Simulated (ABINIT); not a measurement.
# Basis-set extrapolation of the G₀W₀ gap and band edges of rock-salt KCl

## What is wanted

Band offsets at an interface with potassium chloride need the gap and the separate positions of both band edges. In a G₀W₀ calculation all three depend on how many empty bands are summed and how far the screening is carried in reciprocal space. This memo asks whether two cheap runs can predict a larger run and the complete basis.

The crystal is the rock-salt phase, with its starting structure taken from the Crystallography Open Database. Edge positions are given as shifts, quasiparticle less Kohn–Sham.

| quantity | symbol | value | unit | origin |
| --- | --- | --- | --- | --- |
| origin of the cell | cell | measured (diffraction) | – | structure |
| k-point mesh of the calculation | k | 4×4×4 | – | setting of the run |
| bands in the sums, run 1 | N_1 | 31 | – | computed [1] |
| cutoff of the screening, run 1 | E^χ_1 | 76.2 | eV | computed [1] |
| bands in the sums, run 2 | N_2 | 83 | – | computed [1] |
| cutoff of the screening, run 2 | E^χ_2 | 141 | eV | computed [1] |
| bands in the sums, run 3 | N_3 | 193 | – | computed [1] |
| cutoff of the screening, run 3 | E^χ_3 | 218 | eV | computed [1] |
| quasiparticle gap on the mesh, run 1 | E(g,1) | 7.862 | eV | computed [1] |
| shift of the valence-band top (quasiparticle less Kohn-Sham), run 1 | Δ(v,1) | −1.597 | eV | computed [1] |
| quasiparticle gap on the mesh, run 2 | E(g,2) | 7.965 | eV | computed [1] |
| shift of the valence-band top (quasiparticle less Kohn-Sham), run 2 | Δ(v,2) | −1.975 | eV | computed [1] |
| band edges on the mesh: valence top, conduction bottom (fractional k) | k_v, k_c | (0, 0, 0), (0, 0, 0) | – | computed [1] |
| filled bands | N_v | 8 | – | computed [1] |
| Kohn-Sham gap on the mesh | E_g^KS | 5.190 | eV | computed [1] |

[1] Computed: ABINIT 10.8.3, G0W0 on PBE, plane waves, norm-conserving pseudopotentials.

## Why the error should fall as 1/N

Atomic units are used here. Write G for |q+G|, ρ for the electron density and ω_p² = 4πρ. At large G a struck electron recoils almost freely, so the screening response is approximated by one pole at ω(G) = G²/2, with its strength fixed by the f-sum rule:

1/ε(G,ω) − 1 = ω_p² / [ω² − ω(G)²]

In the static limit, 1 − 1/ε = 4ω_p²/G⁴. Multiplied by v = 4π/G², this makes the screened part of W fall as 1/G⁶.

In the correlation self-energy Σᶜ of a state at energy ε, an empty state n contributes, per unit squared matrix element,

v(G) · [ω_p²/2ω(G)] / [ε − ε_n − ω(G)]

The empty states reached by a large momentum transfer are free-electron-like, with ε_n − ε ≈ G²/2. The denominator is then −G², and completeness makes the squared matrix elements add up to one. Filled states drop out because their overlap at large G is small. Each G therefore gives

(4π/G²) · (ω_p²/G²) · (−1/G²) = −4πω_p²/G⁶

The part missing beyond a cutoff G_c is

∫ from G_c to ∞ of [G²dG/2π²] · (−4πω_p²/G⁶) = −2ω_p²/(3πG_c³)

With E_c = G_c²/2, this goes as E_c^(−3/2). The number of free-electron bands below E_c, in a cell of volume V, is

N = [V/(2π)³] · (4π/3)G_c³ = V(2E_c)^(3/2)/(6π²)

The missing energy is thus −ω_p²V/(9π³N), and a truncated run places each level too high:

E(N) = E_∞ + b/N, with b = ω_p²V/(9π³)

In a crystal, the elements of W between G and G′ carry the Fourier component ρ(G−G′). If G−G′ is small against G_c, their sum replaces ρ by the density the state samples, ρ̄ = ∫|ψ|²ρ d³r. A valence state localised on chlorine therefore has a larger b than the diffuse conduction edge, and the two cancel only in part in the gap.

The prefactor assumes that bands and screening stop at the same momentum. If they stop at different momenta in a fixed ratio, the power survives and b changes, so b is fitted here. In these runs the ratio is only roughly fixed. If only the bands are raised, the result settles on a false plateau.

## Working: the gap

Two runs fix the coefficient:

b = (E_g,1 − E_g,2) / (1/N₁ − 1/N₂)

b = (7.862 − 7.965) / (1/31 − 1/83) = −0.1030 / 0.02021 = −5.10 eV

The complete-basis gap and the gap of run 3 follow:

E_g,∞ = E_g,2 − b/N₂ = 7.965 + 5.10/83 = 8.026 eV

E_g,3 = E_g,∞ + b/N₃ = 8.026 − 5.10/193 = 8.000 eV

The predicted change from run 2 is 8.000 − 7.965 = 0.035 eV. On this law, coming within 0.02 eV of the limit takes 5.10/0.02, or about 250 bands.

With the screening cutoff as the variable instead (energies in eV),

E_g,3 = 7.965 + (−0.1030) · (218^(−3/2) − 141^(−3/2)) / (76.2^(−3/2) − 141^(−3/2))

E_g,3 = 7.965 + (−0.1030) · (−2.866×10⁻⁴) / (9.061×10⁻⁴) = 7.998 eV

The choice of variable hardly matters.

## Working: the band edges

For the valence edge:

b_v = (−1.597 + 1.975) / 0.02021 = 0.3780 / 0.02021 = 18.7 eV

Δ_v,3 = −1.975 + 18.7 · (1/193 − 1/83) = −1.975 − 18.7 · 0.006867 = −2.103 eV

Δ_v,∞ = −1.975 − 18.7/83 = −2.200 eV

The conduction shift is the valence shift plus the opening of the gap, Δ_c = Δ_v + E_g − E_g^KS:

b_c = 18.7 − 5.10 = 13.6 eV

Δ_c,2 = −1.975 + 7.965 − 5.190 ≈ 0.80 eV

Δ_c,3 = −2.103 + 8.000 − 5.190 ≈ 0.71 eV

Δ_c,∞ = −2.200 + 8.026 − 5.190 ≈ 0.64 eV

Both edges sink as the basis grows. The valence edge sinks faster, so the gap opens.

| quantity | model | reference value | unit | model less reference |
| --- | --- | --- | --- | --- |
| gap of run 3, 1/N law | 8.000 | 8.109 (a) | eV | −0.11 |
| gap of run 3, cutoff law | 7.998 | 8.109 (a) | eV | −0.11 |
| change from run 2 to run 3 | 0.035 | 0.14 (a) | eV | −0.105 |
| valence shift of run 3 | −2.103 | −2.228 (a) | eV | +0.12 |

(a) Full calculation, as in [1].

## Answer and its doubt

The reference is the larger run of the same G₀W₀ calculation, so the comparison tests the extrapolation and not the agreement with experiment. The extrapolation fails for the gap: the predicted change is only a quarter of the computed one. Run 3 already lies 0.083 eV above the predicted complete-basis gap, so that limit and the estimate of 250 bands must be discarded.

The edges show where the fault lies. The computed conduction shift of run 3 is

Δ_c,3 = −2.228 + 8.109 − 5.190 ≈ 0.69 eV

The prediction is only about 0.02 eV higher. The valence edge was predicted to sink by about 0.13 eV and sank by about 0.25 eV, passing its own predicted limit. The gap error therefore comes from the valence edge, and the small conduction error offsets a little of it.

The small runs lie short of the asymptotic range for the valence state: runs 2 and 3 together give a b_v about twice that from runs 1 and 2. A likely reason is that, where the density is high, the 1/G⁶ law sets in only at larger G; below that, screening saturates and each G contributes less than the law says. A fit to small runs then gives too small a b_v, which is the sign seen. This reason is argued, not shown.

Counting the filled bands in N is not the cause. The ratio of the second step to the first is

(N₁/N₃) · (N₃ − N₂)/(N₂ − N₁)

Subtracting the 8 filled bands from every N leaves the differences alone and lowers N₁/N₃. The predicted change would become smaller still.

For present use, the run 3 values of the gap and the valence shift are better than the limits from the two small runs. If the 1/N law held from run 2 onward, the distance left after run 3 would be N₂/(N₃ − N₂), roughly three quarters, of the last step. That suggests a complete-basis gap near 8.2 eV, a valence shift near −2.4 eV and a conduction shift near 0.6 eV. These are provisional, with a doubt of about 0.1 eV in the gap from the basis alone.

## What would do better

A fourth run is needed, with bands and screening cutoff raised together. Each edge should be fitted separately and the gap formed afterwards, because partial cancellation can make the gap look converged while both edges still move. The fit can be trusted once b_v from successive pairs of runs stays constant. The limit would still belong to these pseudopotentials and this k-point mesh, which need their own tests.

## The limiting input

The valence shifts of the two small runs limit the accuracy. Eliminating b gives

E_∞ = E₂ + (E₂ − E₁) · N₁/(N₂ − N₁)

The last factor is about 0.6. A departure of 0.1 eV from the asymptotic law in run 1 moves the limit by about 0.06 eV the opposite way; the same departure in run 2 moves it by about 0.16 eV the same way. Larger runs help chiefly by making these departures smaller.

Measured cost of this study's runs, whether or not they are used above (ABINIT, PBE, KCl, 2 atoms, cutoff 33 Ha), all on 4 MPI ranks of Intel Xeon Platinum 8259CL at 2.50GHz (Skylake/Cascade Lake), shared host:

| run | k-mesh | bands | screening cutoff | frequencies | wall time |
| --- | --- | --- | --- | --- | --- |
| SCF | 6×6×6 | – | – | – | 19 s |
| states at fixed density | 4×4×4 | 201 | – | – | 1.8 min |
| screening | 4×4×4 | 31 | 2.8 Ha | plasmon pole | 9.6 s |
| G0W0 self-energy | 4×4×4 | 31 | 2.8 Ha | plasmon pole | 4.9 s |
| screening | 4×4×4 | 83 | 5.2 Ha | plasmon pole | 31 s |
| G0W0 self-energy | 4×4×4 | 83 | 5.2 Ha | plasmon pole | 9.3 s |
| screening | 4×4×4 | 193 | 8 Ha | plasmon pole | 2.2 min |
| G0W0 self-energy | 4×4×4 | 193 | 8 Ha | plasmon pole | 38 s |

Each time is that of one step. Some steps read the files of earlier runs, which need not all be listed here.
